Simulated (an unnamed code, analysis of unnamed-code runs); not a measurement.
# The substitutional impurity N_C in C (Fd-3m) at charge +1, part 2 of 2

Aim: the structure, spin and electronic states of N_C in C (Fd-3m) with charge +1. The model is a cell of 128 host atoms with 1 C taken out and 1 N put in.

unnamed code; plane-wave PAW DFT, LDA; relaxation and single points of a defect supercell at fixed charge in a uniform background.

So far: Starting point; Relaxing the atoms, LDA.

**3. Single point**

Level of this step: plane-wave PAW DFT, LDA; single point of a charged defect supercell on the structure relaxed with LDA (unnamed code).

Defect states can disperse in a cell of this size, so the energy is taken again at a 2×2×2 shifted mesh, on the relaxed structure. This run also reports how far each state near the gap is spread.

The sampling is now a 2×2×2 shifted mesh.

Contents of qp1.point/input.yaml:

```yaml
crystal:
  checkpoint: "../qp1.relax_smeared.run"
  host: checkpoint
total_charge: 1
basis:
  ecutwfc: 420
  xc_grid: 2
hamiltonian:
  xc: lda
kpoints:
  mp_grid: { grid: [2, 2, 2], shift: [0.5, 0.5, 0.5] }
scf:
  occupations: { method: fermi_dirac, width: 0.01 }
  max_iter: 100
output:
  forces: true
  eigenvalues: true
  charged_corrections:
    epsilon: 5.87
    static_epsilon: 5.87
    defect_position: [0.5, 0.5, 0.5]
  eigenstates: { localisation: true }
  populations: true
  band_densities: [{ bands: [v1, v1] }, { bands: [c1, c1] }]
  write_density: true
  write_potential: true
  volumetric_format: npy
checkpoint:
  write: "../qp1.point.run"
  compress: false
  write_wavefunctions: false
  write_every: 100000
```

Started as:

```sh
dft run input.yaml --threads 4 --pin off --max-ram 7536MiB --backend cpu --events-out ev --progress --plain --runs-dir out
```

Numbers of over 12 decimals in the logs are rounded to 6 here.

Log:

```text
[...]
Warning: the atoms were moved onto the symmetric positions of the space group found under crystal.symmetry.tolerance 1.0e-5 (fractional; [...]
Warning: at least one further symmetry operation maps every atom of the structure, as the run holds it, onto an atom to within 2.02e-5 (fractional), and is not used: no operation is sought that the atoms, as the run holds them, miss by more than 2.00e-5, [...]
Warning: 4 further operations each map every atom onto an atom to within the bar at which the run's group was sought, crystal.symmetry.tolerance = 1.0e-5 (fractional) or twice it, and were not used: together with those that the run uses (2 unitary) they do [...]
Warning: crystal.symmetry: narrowed to the stabiliser of the k-point mesh — unitary ops 2 → 1; [...]
crystal.checkpoint: the structure is that of <dir>, a `relax` run, at its step 5: its result, under lda at a charge of 1 e; 128 atoms read, 0 with a starting moment; no density is read with it (checkpoint.read); crystal.structure_sha256 for this input is
[...]
Crystal: 128 atoms, lattice volume = 704.827 Å³
Basis set: ecut = 420 eV, 13803 PW (Γ), exchange–correlation on 144×144×144 points (8 copies of the dense FFT grid, shifted against one another)
Bands: 384, of which v1, the nominal top of the filled ones, is band 256 counted from 1 (255 counted from 0)
Symmetry: 1 space group operations
k-points: 4 of 8 (time reversal used)
[...]
SCF iter   1: F=—  HF=-31247.260909 eV  |F-HF|=—  |Δ(HF+E_count)|=         —  Δρ=7.70e-3  dr2=2.31e-1  ethr=1.77e-3  ⟨swp⟩=5.8  Hψ=6773  notcnv=0  defer=183
[...]
SCF iter   7: F=-31247.189125 eV  HF=-31247.189125 eV  |F-HF|=1.80e-9  |Δ(HF+E_count)|=   3.94e-8  Δρ=2.35e-6  dr2=2.09e-8  ethr=1.95e-11  ⟨swp⟩=19.0  Hψ=12086  notcnv=0
SCF 1 converged in 7 iterations: F = -31247.189125 eV  dr2 = 2.09e-8
[...]
SCF converged after 7 iterations
Free energy (F): -31247.189125 eV
[...]
Internal energy: -31247.189125 eV  (E = F + TS)
E sigma→0 (E₀):  -31247.189125 eV
Fermi energy:    15.431386 eV
[...]
--- Forces (eV/Å), atoms counted from 1 ---
  atom   1  C     -0.00176953    -0.00096924    -0.00096910
  atom   2  C      0.00013202     0.00045371     0.00087554
  [... 50 atoms left out ...]
  atom  53  C     -0.00195526    -0.00411577    -0.00494051
  atom  54  C      0.02430504    -0.02551799    -0.02359082
  [... 22 atoms left out ...]
  atom  77  C     -0.00464031    -0.00128963    -0.00443752
  atom  78  C     -0.02379749     0.02599577    -0.02375700
  [... 4 atoms left out ...]
  atom  83  C     -0.00464022    -0.00487159    -0.00240427
  atom  84  C     -0.02379684    -0.02543545     0.02431714
  atom  85  N     -0.00073922     0.00022718     0.00022723
  atom  86  C      0.02513114     0.02690492     0.02497777
  [... 22 atoms left out ...]
  atom 109  C     -0.00462058     0.00308562     0.00048533
  [... 5 atoms left out ...]
  atom 115  C     -0.00462078    -0.00062951     0.00265122
  [... 13 atoms left out ...]
  max |Σ_I F_I| component: 1.04e-6 eV/Å
--- Charged-cell corrections in eV (Makov–Payne, q = +1.000 e, ε = 5.870) ---
[...]
E_corr1          = +0.398073  (monopole, q²α_M/2εL)
[...]
--- Band table (eV) ---
[...]
[... further k-points left out ...]
--- Löwdin populations: 128 sites ---
  site symbol       q [e]
     0      C      3.9820
     1      C      3.9819
  [... 50 atoms left out ...]
    52      C      3.9867
    53      C      3.8966
  [... 22 atoms left out ...]
    76      C      3.9867
    77      C      3.8966
  [... 4 atoms left out ...]
    82      C      3.9867
    83      C      3.8966
    84      N      4.9303
    85      C      3.8966
  [... 22 atoms left out ...]
   108      C      3.9867
  [... 5 atoms left out ...]
   114      C      3.9867
  [... 13 atoms left out ...]
  spilling = 0.003253 (of n_electrons = 512.000000)
--- Band densities, each state counted as filled ---
  window                                       electrons  max residual (eV)  cut levels
  bands: [v1, v1]                               2.000000             2.4e-9           1
  bands: [c1, c1]                               2.000000             1.1e-4           0
```

Elapsed: 87 s, on 4 threads of Arm Neoverse V2, shared host; peak memory 4.6 GiB; 5.6 min of CPU time.

The column dr2 measures how far the density is from self-consistency, as an energy; F and HF (Harris–Foulkes) agree once it is small.

Under LDA at a 2×2×2 shifted mesh the largest force component on this structure is 0.03 eV/Å.

From eigenstates.tsv, first k-point; energies on the run's zero. The participation number counts the atoms that a state is spread over, of 128; bands count from 0.

| spin | band | energy (eV) | occupation | participation | largest share on | share |
| --- | --- | --- | --- | --- | --- | --- |
| both | 250 | 12.092 | 2.00 | 96.9 | C100 | 0.02 |
| both | 251 | 12.350 | 2.00 | 123.3 | C10 | 0.01 |
| both | 252 | 12.350 | 2.00 | 123.3 | C4 | 0.01 |
| both | 253 | 12.856 | 2.00 | 121.8 | C2 | 0.01 |
| both | 254 | 13.400 | 2.00 | 123.8 | C1 | 0.01 |
| both | 255 | 13.400 | 2.00 | 123.8 | C1 | 0.01 |
| both | 256 | 17.456 | 0.00 | 27.4 | N85 | 0.12 |
| both | 257 | 18.109 | 0.00 | 61.4 | N85 | 0.07 |
| both | 258 | 18.109 | 0.00 | 61.5 | N85 | 0.07 |
| both | 259 | 18.128 | 0.00 | 56.8 | C86 | 0.08 |
| both | 260 | 18.319 | 0.00 | 113.5 | C54 | 0.02 |

Under LDA at the first k-point of a 2×2×2 shifted mesh, the highest filled state is spread over 124 of 128 atoms, and the lowest empty one, 4.06 eV above it, is spread over 27 of 128 atoms.

Löwdin populations of the atoms near the centre, and their excess over far atoms of the same element, which can also hold differences between inequivalent host sites (the log counts sites from 0):

| atom | distance from the centre (Å) | electrons | excess |
| --- | --- | --- | --- |
| N85 | 0.00 | 4.930 | - |
| C78 | 1.54 | 3.897 | -0.085 |
| C84 | 1.54 | 3.897 | -0.085 |
| C54 | 1.54 | 3.897 | -0.085 |
| C86 | 1.54 | 3.897 | -0.085 |
| C77 | 2.49 | 3.987 | 0.005 |
| C83 | 2.49 | 3.987 | 0.005 |
| C109 | 2.49 | 3.987 | 0.005 |

Smooth density of the highest filled band in the ac plane at fractional y = 0.500, through the centre, with atoms of C and N within 0.45 Å of it.

Ten steps, logarithmic in the rise over the least value, from '0' (0.00 × 1e-2 Å⁻³) to '9' (1.18 × 1e-2 Å⁻³), each cell a mean:
```
9962456996245599623569962345
8974114797411489741158974124
6886313688631368863136885322
3787653478875337887643687764
5267887426888832689985268899
9635788852678985367899625789
9962355885245588524569962356
8984113687401378630258984125
7886312587520267752137886312
3787664367644336776533788764
5257888514567842578885268899
9525689851247875256788426789
9962245996212488513359851345
8984115897400267520158973125
7986423688631035543136886313
4788764368876414676533688764
5368998526889841578874268888
8536789962578986346788526789
9962456996235599622358852346
8974125897411478741147863125
7986423798642267753226775313
4798763479876426887643688763
4368998426999842689985268898
8536889852689996357899625789
```
Columns run along a (10.0 Å), rows up along c (10.0 Å). Atoms in or near the plane, at fractional coordinates: C at (0.00, 0.00), C at (0.00, 0.25), C at (0.00, 0.50), C at (0.00, 0.75), C at (0.25, 0.00), C at (0.25, 0.25), C at (0.25, 0.50), C at (0.25, 0.75), C at (0.50, 0.00), C at (0.50, 0.25), N at (0.50, 0.50), C at (0.50, 0.75), C at (0.75, 0.00), C at (0.75, 0.25) and more.

Smooth density of the lowest empty band in the ac plane at fractional y = 0.500, through the centre, with atoms of C and N within 0.45 Å of it.

Ten steps, logarithmic in the rise over the least value, from '0' (0.00 Å⁻³) to '9' (0.31 Å⁻³), each cell a mean:
```
3210012211001222200000000023
1111100000000011100000000011
0022100112100011000000000000
0133200134320013210000000000
1123210123321012321000000000
1111111111001111111110000000
1110012222222321100011000000
0100022123333331121001100000
0110012214432243122101110000
0022001114523324422201220011
2023210014536873441111232012
2201210124427997333321111012
1210000123324898513331000012
0010000111221356412320110000
0000000122012233433310231000
0110000024202345554320243100
0011001113321232222321233101
1001001210111110121121011012
1001100011000000122221000012
0001110000000011011111110001
0011111110000022200001232110
0112110011001112320001233111
0011000001000210111111121012
1000001100000122000111100023
```
Columns run along a (10.0 Å), rows up along c (10.0 Å). Atoms in or near the plane, at fractional coordinates: C at (0.00, 0.00), C at (0.00, 0.25), C at (0.00, 0.50), C at (0.00, 0.75), C at (0.25, 0.00), C at (0.25, 0.25), C at (0.25, 0.50), C at (0.25, 0.75), C at (0.50, 0.00), C at (0.50, 0.25), N at (0.50, 0.50), C at (0.50, 0.75), C at (0.75, 0.00), C at (0.75, 0.25) and more.

Electrostatic potential energy in the ac plane at fractional y = 0.500, through the centre, with atoms of C and N within 0.45 Å of it. With pseudopotentials it is smooth inside the atoms' cores, unlike the true potential.

Ten even steps from '0' (-58 eV) to '9' (14 eV), each cell a mean:
```
0279984127998402799841279984
7789999768999977899997689999
9889999988999998899999889999
8757998875799887579988757998
5766864576786357668645767863
0488960048886004889600489860
1379984127998403799841289984
7689999768999976899997689999
9889999978999987899999889999
9757998875788887579998757999
5766864576686357668645867863
0489960048885004888600489860
0279984127998402799840279984
7789999768999976899997689999
9889999988999987799999889999
8757998875798887579888757998
5766864576786357668635767863
0489960048886004888600488860
1279984128998413799841279984
7689999768999977899997689999
9889999988999998899999889999
9757999975799997579998757999
5766864576786357668645767863
0489960048986004899600489860
```
Columns run along a (10.0 Å; values clipped at the 3rd and 97th percentile), rows up along c (10.0 Å). Atoms in or near the plane, at fractional coordinates: C at (0.00, 0.00), C at (0.00, 0.25), C at (0.00, 0.50), C at (0.00, 0.75), C at (0.25, 0.00), C at (0.25, 0.25), C at (0.25, 0.50), C at (0.25, 0.75), C at (0.50, 0.00), C at (0.50, 0.25), N at (0.50, 0.50), C at (0.50, 0.75), C at (0.75, 0.00), C at (0.75, 0.25) and more.

From the caveats of place-levels on the LDA run of this state at a 2×2×2 shifted mesh, each cut to its opening words:

- charge +1: it parts from the run at its places by a charge that spreads by about 1.9 Å along one vector (1.4 Å or more is wide), by its potential at epsilon 5.87, taken [...]

**4. Results**

| Quantity | Value |
| --- | --- |
| charge | +1 |
| total moment | none, the run has no spin polarisation |
| energy gained in the first finished relaxation of this state as set up | 8.22 eV, from the randomly displaced start |
| largest displacement from the ideal sites | 0.01 Å |
| neighbours of N85 | C 1.54, C 1.54, C 1.54, C 1.54, C 2.49, C 2.49, C 2.49, C 2.49, C 2.49, C 2.49, C 2.49, C 2.49, C 2.49, C 2.49 Å |
| move of N85 off its site | 0.00 Å |
| highest filled state at the first k-point | spread over 124 of 128 atoms |
| lowest empty state at the first k-point | 4.06 eV above it, spread over 27 of 128 atoms |

**Reading.** At charge +1 the cell relaxes by 8.22 eV from its start (a figure that depends in part on that start) in its first finished relaxation; after the last one (LDA) atoms stand up to 0.01 Å from the ideal sites; at the first k-point the highest filled state is spread over 124 of 128 atoms and the lowest empty one lies 4.06 eV above it. place-levels (LDA) holds charge +1 at 0 μB, and puts (+1/0) at 2.97 eV above the valence top, with a gap of 4.17 eV. The energy fell by 8.223 eV from the randomly displaced start; against the sites as typed, C78 ends farthest off, by 0.01 Å. Against a neutral run at the same places, place-levels reads the difference in charge as wide (1.86 Å where it is widest against the cell, wide from 1.41 Å); the carrier so read can be that of either run. What this leaves open: LDA makes the gap too small and tends to spread out bound carriers.

[Logs are printed without paths, hosts, clocks, repeated set-up lines and the standing remarks that a program may print on its own settings, such as how far it seeks lower states.]

[Hosts, paths, dates, database ids (printed as entryN), source tags and the programs' standing remarks are cut or masked in the printed files.]

[A defect's name tells the site on which it was built; relaxed atoms can leave that site.]

[For some hosts the program warned that the k-mesh of the response run may be too coarse for force constants and the static dielectric constant; such warnings are not shown here.]
